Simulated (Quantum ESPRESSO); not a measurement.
# Li2O (Fm-3m): Raman and infrared activity, part 2 of 2

Aim: Raman and infrared lines of Li2O (Fm-3m).

Quantum ESPRESSO 8.0 development, patched; DFT LDA, scalar-relativistic, plane waves, PseudoDojo norm-conserving pseudopotentials.

So far. Step 2 (A probe with smearing): A gap of 4.8 eV opens on this mesh, so the crystal is taken as an insulator; the start stands at -6.4 GPa. Step 4 (Self-consistent run for the response): The cell stands at -0.032 GPa, close enough for phonons. The relaxed cell has a = 4.491 Å (conventional setting).

## (5) Zone-centre response

At q = 0 one unit cell holds all displacements; symmetry groups them into irreducible representations that are solved one by one. The response to a field gives ε∞ and the Born charges, which polar modes need. Third-order response adds the Raman tensors.

The input, ph.in:

```
phonons
 &inputph
    prefix='x',
    outdir='./tmp',
    fildyn='g.dyn',
    tr2_ph=1.0d-18,
    epsil=.true.,
    lraman=.true.,
    elop=.true.,
 /
0.000000000000 0.000000000000 0.000000000000
```

Run with:

```bash
OMP_NUM_THREADS=1 mpirun -n 4 ph.x -nk 4 -in ph.in > ph.out
```

Log:

```text
[banners, grids, parts of the stress and lines that vanish by symmetry left out]
[banner, memory and clock lines left out]
Program PHONON v.8.0dev

[...]
(   1q-points):
[...]
Exchange-correlation= PW
                           (   1   4   0   0   0   0   0)
[...]
kinetic-energy cut-off    =      84.0000  Ry
     charge density cut-off    =     336.0000  Ry
     convergence threshold     =      1.0E-18
[...]
Exchange-correlation= PW
                           (   1   4   0   0   0   0   0)
[...]
q = (   0.0000000   0.0000000   0.0000000 )
     49 Sym.Ops. (with q -> -q+G )
     G cutoff =  306.5151  (  16049 G-vectors)     FFT grid: ( 36, 36, 36)
     number of k points=    29
[...]
Mode symmetry, O_h (m-3m)  point group:
[...]
Dielectric constant
[...]
End of electric fields calculation
          Dielectric constant in cartesian axis
          (       2.897896325       0.000000000      -0.000000000 )
          (       0.000000000       2.897896325      -0.000000000 )
          (      -0.000000000      -0.000000000       2.897896325 )
          Effective charges (d Force / dE) in cartesian axis without acoustic sum rule applied (asr)
           atom    1  Li    Mean Z*:        0.88895
      Ex  (        0.88895        0.00000        0.00000 )
      Ey  (        0.00000        0.88895        0.00000 )
      Ez  (        0.00000        0.00000        0.88895 )
           atom    2  Li    Mean Z*:        0.88895
      Ex  (        0.88895        0.00000       -0.00000 )
      Ey  (        0.00000        0.88895       -0.00000 )
      Ez  (       -0.00000       -0.00000        0.88895 )
           atom    3  O     Mean Z*:       -1.77801
      Ex  (       -1.77801       -0.00000        0.00000 )
      Ey  (       -0.00000       -1.77801       -0.00000 )
      Ez  (        0.00000       -0.00000       -1.77801 )
          Effective charges Sum: Mean:       -0.00011
[...]
Effective charges (d Force / dE) in cartesian axis with asr applied:
           atom    1  Li    Mean Z*:        0.88899
[...]
atom    2  Li    Mean Z*:        0.88899
[...]
atom    3  O     Mean Z*:       -1.77797
[...]
Dielectric constant from finite-differences
          (       2.897844500       0.000000000       0.000000000 )
          (       0.000000000       2.897844500      -0.000000000 )
          (       0.000000000      -0.000000000       2.897844500 )
[...]
(       0.000000000       0.000000000       0.000000000 )
          (       0.000000000       0.000000000       0.000000000 )
          (       0.000000000       0.000000000      -0.000000000 )
          (       0.000000000       0.000000000       0.000000000 )
          (       0.000000000       0.000000000      -0.000000000 )
          (      -0.000000000      -0.000000000       0.000000000 )
          (      -0.000000000       0.000000000      -0.000000000 )
          (      -0.000000000      -0.000000000       0.000000000 )
[...]
(      -0.000000000      -0.000000000      -0.000000000 )
          (       0.000000000      -0.000000000       0.000000000 )
          (      -0.000000000      -0.000000000       0.000000000 )
          (      -0.000000000       0.000000000      -0.000000000 )
          (       0.000000000      -0.000000000       0.000000000 )
[...]
Representation #   1 modes #   1   2   3
[...]
End of self-consistent calculation
     Convergence has been achieved
     Representation #   2 modes #   4   5   6
[...]
End of self-consistent calculation
     Convergence has been achieved
     Representation #   3 modes #   7   8   9
[...]
End of self-consistent calculation
     Convergence has been achieved
[...]
Dielectric constant in cartesian axis
          (       2.897896325       0.000000000      -0.000000000 )
          (       0.000000000       2.897896325      -0.000000000 )
          (      -0.000000000      -0.000000000       2.897896325 )
          Effective charges (d Force / dE) in cartesian axis without acoustic sum rule applied (asr)
           atom    1  Li    Mean Z*:        0.88895
      Ex  (        0.88895        0.00000        0.00000 )
      Ey  (        0.00000        0.88895        0.00000 )
      Ez  (        0.00000        0.00000        0.88895 )
           atom    2  Li    Mean Z*:        0.88895
      Ex  (        0.88895        0.00000       -0.00000 )
      Ey  (        0.00000        0.88895       -0.00000 )
      Ez  (       -0.00000       -0.00000        0.88895 )
           atom    3  O     Mean Z*:       -1.77801
      Ex  (       -1.77801       -0.00000        0.00000 )
      Ey  (       -0.00000       -1.77801       -0.00000 )
      Ez  (        0.00000       -0.00000       -1.77801 )
          Effective charges Sum: Mean:       -0.00011
[...]
Effective charges (d Force / dE) in cartesian axis with asr applied:
           atom    1  Li    Mean Z*:        0.88899
[...]
atom    2  Li    Mean Z*:        0.88899
[...]
atom    3  O     Mean Z*:       -1.77797
[...]
q = (    0.000000000   0.000000000   0.000000000 )
[...]
freq (    1) =      -0.064271 [THz] =      -2.143857 [cm-1]
     freq (    2) =      -0.064271 [THz] =      -2.143857 [cm-1]
     freq (    3) =      -0.064271 [THz] =      -2.143857 [cm-1]
     freq (    4) =      14.420882 [THz] =     481.028847 [cm-1]
     freq (    5) =      14.420882 [THz] =     481.028847 [cm-1]
     freq (    6) =      14.420882 [THz] =     481.028847 [cm-1]
     freq (    7) =      16.872694 [THz] =     562.812497 [cm-1]
     freq (    8) =      16.872694 [THz] =     562.812497 [cm-1]
     freq (    9) =      16.872694 [THz] =     562.812497 [cm-1]
[...]
Mode symmetry, O_h (m-3m)  point group:
     freq (   1-   3) =         -2.1  [cm-1]   --> T_1u G_15  G_4- I
     freq (   4-   6) =        481.0  [cm-1]   --> T_1u G_15  G_4- I
     freq (   7-   9) =        562.8  [cm-1]   --> T_2g G_25' G_5+ R
```

The job ended after 1.9 min (4 MPI ranks of Intel Xeon at 2.70GHz, shared host; 7.7 min of CPU time).

Read from the output:

```yaml
miss_of_the_charge_sum_rule: 1.10e-4 e
largest_acoustic_frequency_at_the_zone_centre_before_the_sum_rule: -2.14 cm⁻¹
highest_optical_zone_centre_mode_no_lo_to_term: 562.8 cm⁻¹
lowest_optical_zone_centre_mode: 481.0 cm⁻¹
mean_high_frequency_dielectric_constant: 2.898
largest_born_charge_in_size_third_of_the_trace: 1.778 e
```

Born charge (rows field, columns displacement), before the sum rule (e), principal values of the symmetric part by kind of site:

```
atom  atoms with these values    low  middle   high   mean
 Li1                        2   0.89    0.89   0.89   0.89
  O3                        1  -1.78   -1.78  -1.78  -1.78
```

In full for Li1:

```
0.89 0.00 0.00
0.00 0.89 0.00
0.00 0.00 0.89
```

High-frequency dielectric tensor:

```
2.90 0.00 0.00
0.00 2.90 0.00
0.00 0.00 2.90
```

The acoustic modes at Γ come out as far as 2.1 cm⁻¹ from zero, where they should vanish, a small numerical error; the Born charges miss their sum rule by 1.1e-4 e, which is good.

## (6) Modes with the sum rule

A rigid shift of the crystal must cost nothing, but grids and finite bases break this; the acoustic sum rule is imposed before the matrix is diagonalised again. With Born charges the intensities follow, and the static dielectric tensor.

The input, dynmat.in:

```
 &input
    fildyn='g.dyn',
    asr='simple',
    fileig='dynmat.eig',
    lperm=.true.,
 /
```

Run with:

```bash
dynmat.x -in dynmat.in > dynmat.out
```

Log:

```text
[banner, memory and clock lines left out]
Program DYNMAT v.8.0dev

     Reading Dynamical Matrix from file g.dyn
     ...Force constants read
     ...epsilon and Z* read
     ...Raman cross sections read
     A direction for q was not specified:TO-LO splitting will be absent

     Polarizability (A^3 units)
     multiply by 0.612508 for Clausius-Mossotti correction (not under assume_isolated = 'mt')
         3.420264    0.000000   -0.000000
         0.000000    3.420264   -0.000000
        -0.000000   -0.000000    3.420264

     IR activities are in (D/A)^2/amu units
     Raman activities are in A^4/amu units
     multiply Raman by 0.140749 for Clausius-Mossotti correction (not under assume_isolated = 'mt')

# mode   [cm-1]    [THz]      IR          Raman   depol.fact
    1     -0.00   -0.0000    0.0000         0.0000    0.6229
    2     -0.00   -0.0000    0.0000         0.0000    0.6627
    3      0.00    0.0000    0.0000         0.0000    0.6947
    4    481.03   14.4210    9.8130         0.0000    0.7243
    5    481.03   14.4210    9.8130         0.0000    0.6571
    6    481.03   14.4210    9.8130         0.0000    0.6866
    7    562.81   16.8726    0.0000         1.4923    0.7500
    8    562.81   16.8726    0.0000         1.4923    0.7500
    9    562.81   16.8726    0.0000         1.4923    0.7500

Electronic dielectric permittivity tensor (relative, adimensional)
         2.897896    0.000000   -0.000000
         0.000000    2.897896   -0.000000
        -0.000000   -0.000000    2.897896

 ... with zone-center polar mode contributions
         6.891911   -0.000000   -0.000000
        -0.000000    6.891911   -0.000000
        -0.000000   -0.000000    6.891911

)
 **************************************************************************
```

It took 0.7 s on 1 thread.

Read from the output:

* mean static dielectric constant: 6.892

Unit eigenvectors of the mass-weighted matrix after the sum rule; no LO-TO term. Modes at Γ, with each element's share of the kinetic energy:

| mode | frequency (cm⁻¹) | symmetry | Li % | O % |
| --- | --- | --- | --- | --- |
| 1 | 0.0 | acoustic | 46 | 54 |
| 2 | 0.0 | acoustic | 46 | 54 |
| 3 | 0.0 | acoustic | 46 | 54 |
| 4 | 481.0 | T1u | 54 | 46 |
| 5 | 481.0 | T1u | 54 | 46 |
| 6 | 481.0 | T1u | 54 | 46 |
| 7 | 562.8 | T2g | 100 | 0 |
| 8 | 562.8 | T2g | 100 | 0 |
| 9 | 562.8 | T2g | 100 | 0 |

Displacements in mode 6 (481.0 cm⁻¹), the largest set to 1:
```
Li1  0.00  0.00 -1.00
Li2  0.00  0.00 -1.00
O3   0.00  0.00  0.87
```

Displacements in mode 8 (562.8 cm⁻¹), the largest set to 1:
```
Li1  0.00  0.00  1.00
Li2  0.00  0.00 -1.00
O3   0.00  0.00  0.00
```

Degenerate modes summed, no LO-TO term. Lines of the infrared spectrum (strongest = 100):

```
position (cm⁻¹)  lines merged  label  IR intensity, relative
            481             3    T1u                     100
            563             3    T2g                     0.0
```

Degenerate modes summed. Lines of the Raman spectrum (strongest = 100):

```
position (cm⁻¹)  lines merged  label  Raman activity, relative
            481             3    T1u                       0.0
            563             3    T2g                       100
```

Static dielectric tensor (ions relaxed, fixed cell):

```
6.89 0.00 0.00
0.00 6.89 0.00
0.00 0.00 6.89
```

The rule moves no optical mode by more than 0.1 cm⁻¹.

## (7) Sum rules set otherwise: a sum rule for molecules or wires on a crystal

This rule also removes rotations, which suits molecules and not a crystal; it is tried to see the harm.

The input, dynmat.in:

```
 &input
    fildyn='g.dyn',
    asr='zero-dim',
    fileig='dynmat.eig',
    lperm=.true.,
 /
```

Run with:

```bash
dynmat.x -in dynmat.in > dynmat.out
```

Log:

```text
[banner, memory and clock lines left out]
Program DYNMAT v.8.0dev

     Reading Dynamical Matrix from file g.dyn
     ...Force constants read
     ...epsilon and Z* read
     ...Raman cross sections read
     Warning: this looks like a crystal, not a molecule in a box: use asr = 'crystal'
     The molecule is taken as linear (straight within 1e-3 of its length): two rotations are removed
     Acoustic Sum Rule: || Z*(ASR) - Z*(orig)|| =    1.125943E-04
     Acoustic Sum Rule: ||dyn(ASR) - dyn(orig)||=    2.601890E-01
     Message from routine dynmat:
     WARNING: the charges keep any dipole. Ignore the strengths of the modes set to zero; with q typed a rigid rotation may get a frequency
     A direction for q was not specified:TO-LO splitting will be absent

     Polarizability (A^3 units)
     multiply by 0.612508 for Clausius-Mossotti correction (not under assume_isolated = 'mt')
         3.420264    0.000000   -0.000000
         0.000000    3.420264   -0.000000
        -0.000000   -0.000000    3.420264

     IR activities are in (D/A)^2/amu units
     Raman activities are in A^4/amu units
     multiply Raman by 0.140749 for Clausius-Mossotti correction (not under assume_isolated = 'mt')

# mode   [cm-1]    [THz]      IR          Raman   depol.fact
    1     -0.00   -0.0000    6.3190         0.4487    0.7500
    2     -0.00   -0.0000    0.4994         0.0355    0.7500
    3     -0.00   -0.0000    0.3187         0.0226    0.7500
    4      0.00    0.0000    0.3603         0.0256    0.7500
    5      0.00    0.0000    5.8819         0.4176    0.7500
    6    481.02   14.4207    9.8130         0.0000    0.7489
    7    534.08   16.0114    3.1233         1.0173    0.7500
    8    534.08   16.0114    3.1233         1.0173    0.7500
    9    562.81   16.8727    0.0000         1.4923    0.7500

Electronic dielectric permittivity tensor (relative, adimensional)
         2.897896    0.000000   -0.000000
         0.000000    2.897896   -0.000000
        -0.000000   -0.000000    2.897896

 ... with zone-center polar mode contributions
         4.916779   -0.987655   -0.987655
        -0.987655    4.916779    0.987655
        -0.987655    0.987655    4.916779
```

The job ended after 0.67 s (1 thread).

The run ended normally, but on settings that are not sound.

The fault: a sum rule for molecules or wires on a crystal; 2 optical modes are projected out to zero frequency, as if they were rotations, and the static dielectric tensor is spoilt.

For a crystal the rule has to be 'simple' or 'crystal'.

Zone-centre frequencies as printed; negative means imaginary. Modes:

```
mode  frequency (cm⁻¹)
   1                 0
   2                 0
   3                 0
   4                 0
   5                 0
   6               481
   7             534.1
   8             534.1
   9             562.8
```

## (8) Sum rules set otherwise (asr no)

Without the rule the raw error of the acoustic modes shows.

The input, dynmat.in:

```
 &input
    fildyn='g.dyn',
    asr='no',
    fileig='dynmat.eig',
    lperm=.true.,
 /
```

Run with:

```bash
dynmat.x -in dynmat.in > dynmat.out
```

Log:

```text
[banner, memory and clock lines left out]
Program DYNMAT v.8.0dev

     Reading Dynamical Matrix from file g.dyn
     ...Force constants read
     ...epsilon and Z* read
     ...Raman cross sections read
     A direction for q was not specified:TO-LO splitting will be absent

     Polarizability (A^3 units)
     multiply by 0.612508 for Clausius-Mossotti correction (not under assume_isolated = 'mt')
         3.420264    0.000000   -0.000000
         0.000000    3.420264   -0.000000
        -0.000000   -0.000000    3.420264

     IR activities are in (D/A)^2/amu units
     Raman activities are in A^4/amu units
     multiply Raman by 0.140749 for Clausius-Mossotti correction (not under assume_isolated = 'mt')

# mode   [cm-1]    [THz]      IR          Raman   depol.fact
    1     -2.14   -0.0642    0.0000         0.0000    0.6559
    2     -2.14   -0.0642    0.0000         0.0000    0.7157
    3     -2.14   -0.0642    0.0000         0.0000    0.6330
    4    481.03   14.4209    9.8128         0.0000    0.7209
    5    481.03   14.4209    9.8128         0.0000    0.6654
    6    481.03   14.4209    9.8128         0.0000    0.7364
    7    562.81   16.8727    0.0000         1.4923    0.7500
    8    562.81   16.8727    0.0000         1.4923    0.7500
    9    562.81   16.8727    0.0000         1.4923    0.7500

Electronic dielectric permittivity tensor (relative, adimensional)
         2.897896    0.000000   -0.000000
         0.000000    2.897896   -0.000000
        -0.000000   -0.000000    2.897896

 ... with zone-center polar mode contributions
         6.891869   -0.000000    0.000000
        -0.000000    6.891869    0.000000
         0.000000    0.000000    6.891869

)
 **************************************************************************
```

Elapsed: 0.68 s, on 1 thread.

Zone-centre frequencies as printed; negative means imaginary. Modes:

| mode | frequency (cm⁻¹) |
| --- | --- |
| 1 | -2.14 |
| 2 | -2.14 |
| 3 | -2.14 |
| 4 | 481 |
| 5 | 481 |
| 6 | 481 |
| 7 | 562.8 |
| 8 | 562.8 |
| 9 | 562.8 |

Against the first rule no mode moves by more than 2.2 cm⁻¹.

## (9) The LO-TO splitting (1 0 0)

A longitudinal polar mode sets up a macroscopic field that stiffens it; the term hangs on the direction from which q goes to zero.

The input, dynmat.in:

```
 &input
    fildyn='g.dyn',
    asr='simple',
    fileig='dynmat.eig',
    q(1)=1.0,
    q(2)=0.0,
    q(3)=0.0,
 /
```

Run with:

```bash
dynmat.x -in dynmat.in > dynmat.out
```

Log:

```text
[banner, memory and clock lines left out]
Program DYNMAT v.8.0dev

     Reading Dynamical Matrix from file g.dyn
     ...Force constants read
     ...epsilon and Z* read
     ...Raman cross sections read

     Polarizability (A^3 units)
     multiply by 0.612508 for Clausius-Mossotti correction (not under assume_isolated = 'mt')
         3.420264    0.000000   -0.000000
         0.000000    3.420264   -0.000000
        -0.000000   -0.000000    3.420264

     IR activities are in (D/A)^2/amu units
     Raman activities are in A^4/amu units
     multiply Raman by 0.140749 for Clausius-Mossotti correction (not under assume_isolated = 'mt')

# mode   [cm-1]    [THz]      IR          Raman   depol.fact
    1     -0.00   -0.0000    0.0000         0.0000    0.6751
    2      0.00    0.0000    0.0000         0.0000    0.6520
    3      0.00    0.0000    0.0000         0.0000    0.7429
    4    481.03   14.4210    9.8130         0.0000    0.6621
    5    481.03   14.4210    9.8130         0.0000    0.6827
    6    562.81   16.8726    0.0000         1.4923    0.7500
    7    562.81   16.8726    0.0000         1.4923    0.7500
    8    562.81   16.8726    0.0000         1.4923    0.7500
    9    741.83   22.2394    9.8130         0.0000    0.7366

[end of the log left out, with the tail of the file of modes that dynmat.x writes under the same name]
```

The job ended after 0.69 s (1 thread).

Read from the output:

```
highest mode moved by the LO-TO term : 741.8 cm⁻¹
```

Zone-centre frequencies as printed; negative means imaginary. Modes:

```
mode  frequency (cm⁻¹)
   1                 0
   2                 0
   3                 0
   4               481
   5               481
   6             562.8
   7             562.8
   8             562.8
   9             741.8
```

The field moves one mode, from 481 to 742 cm⁻¹; the others stay.

## (10) Outcome

```json
{
 "space group after relaxation": "Fm-3m",
 "volume per atom": "7.55 Å³",
 "gap on the k-mesh": "4.98 eV",
 "highest optical zone-centre mode (no LO-TO term)": "562.8 cm⁻¹",
 "lowest optical zone-centre mode": "481.0 cm⁻¹",
 "highest mode moved by the LO-TO term": "741.8 cm⁻¹",
 "mean high-frequency dielectric constant": "2.90",
 "largest Born charge in size (third of the trace)": "1.78 e",
 "mean static dielectric constant": "6.89",
 "imaginary optical modes at the zone centre (no q mesh in this session)": "none"
}
```

What this shows: The largest Raman activity of Li2O (Fm-3m) lies at 563 cm⁻¹ and the strongest infrared line at 481 cm⁻¹ (transverse modes). At the LDA level the optical modes of Li2O (Fm-3m) at the zone centre (no LO-TO term) run from 481 to 563 cm⁻¹. Along the directions run, the highest mode that the macroscopic field moves lies at 742 cm⁻¹. Lattice motion raises the mean dielectric constant from 2.898 to 6.892. The Born charge of Li is 0.8890 e against a formal charge of +1, somewhat under it. Of the 6 optical modes, 3 are infrared active alone and 3 are Raman active alone; inversion symmetry keeps the two sets apart. These are harmonic frequencies at zero temperature: anharmonic shifts and linewidths and thermal expansion are left out. The build is a development version in which the Raman tensors of release 7.5 are mended; dynmat.x leaves out the electro-optic term of LO lines.

Calculation against experiment:

```
              quantity  measured  LDA PseudoDojo norm-conserving, Quantum ESPRESSO
Raman mode, T2g (cm⁻¹)       520                                      563 (+8.2 %)
```

Measured values from arxiv:2306.08735 (2023).

How well it matches: The Raman mode is off by +8.2 %: a clear miss. The grades are ours: good and fair within 3 and 7 % for the Raman mode. Zero-point motion and thermal expansion are not in the computed Raman mode.

[Host names and launcher messages were left out of these logs when they were recorded.]

[Logs are printed without paths, hosts, clocks, repeated set-up lines and the standing remarks that a program may print on its own settings, such as how far it seeks lower states.]

[Hosts, paths, dates, database ids (printed as entryN), source tags and the programs' standing remarks are cut or masked in the printed files.]
